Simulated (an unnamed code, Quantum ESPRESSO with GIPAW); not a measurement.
# From a shielding tensor to span, skew and asymmetry: 35Cl in ZnCl2

The database entry behind the starting cell has ideal inner coordinates that were not refined, so it need not match the best structure at ambient conditions.

A GIPAW calculation (PBE, plane-wave PAW, Quantum ESPRESSO with GIPAW in a patched development version; no macroscopic shape term) gives this shielding tensor, in ppm and Cartesian axes, for one Cl site of ZnCl2 (atom 3; bound to Zn2; site symmetry 2):

```
    845.35        0.00       35.37
      0.00      851.98        0.00
     28.32        0.00      846.62
```

The cell is the I-42d form of a database entry, static and at 0 K.

**Task.** Find the isotropic shielding, the principal values, span and skew, and the reduced anisotropy and asymmetry.

1. The isotropic value is a third of the trace: (845.35 + 851.98 + 846.62) / 3 = 848.0 ppm.

2. Line positions depend to first order on the symmetric part alone, (σ + σᵀ)/2. The antisymmetric part, at most 3.5 ppm here, drops out. Less the isotropic value, the symmetric part is

```
     -2.63        0.00       31.84
      0.00        4.00        0.00
     31.84        0.00       -1.36
```

3. For this traceless matrix D, let p = tr(D²)/6 = 342.2 and q = det(D)/2 = -2019. With φ = arccos(q / p^(3/2)) / 3 = 36.20°, the eigenvalues are 2√p cos(φ + 120°·m): 29.9, 4.0 and -33.8. So σ11 = 814.1, σ22 = 852.0 and σ33 = 877.8 ppm.

4. Span Ω = σ33 − σ11 = 63.7 ppm. Skew κ = 3(σ_iso − σ22)/Ω = -0.19.

5. In the Haeberlen order, zz is the value farthest from σ_iso (814.1), yy the nearest (852.0). The reduced anisotropy is σ_zz − σ_iso = -33.8 ppm and η = (σ_yy − σ_xx)/(σ_zz − σ_iso) = 0.76.

6. From the shielding alone, a static powder pattern of a rigid site is 63.7 ppm wide, with its peak 25.9 ppm from the most shielded edge; the quadrupolar coupling of this nucleus reshapes it and can swamp it.

Wall times in the study that this comes from, which may hold more runs than are used here (PBE, ZnCl2, 6 atoms, k-mesh 4×4×4, cutoff 55 Ry), all on 2 MPI ranks of Arm Neoverse V2, shared host:

| program | run | wall time |
| --- | --- | --- |
| Quantum ESPRESSO's pw.x | SCF | 62 s |
| Quantum ESPRESSO's gipaw.x | NMR shieldings | 13 min |

Each time is that of one step. Some steps read the files of earlier runs, which need not all be listed here.

[Banner, clock, file and message-heading lines were taken out of the pw.x and gipaw.x logs.]

[Logs are printed without paths, hosts, clocks, repeated set-up lines and the standing remarks that a program may print on its own settings, such as how far it seeks lower states.]

[Hosts, paths, dates, database ids (printed as entryN), source tags and the programs' standing remarks are cut or masked in the printed files.]

[This study's Quantum ESPRESSO runs used a patched development version (8.0dev).]
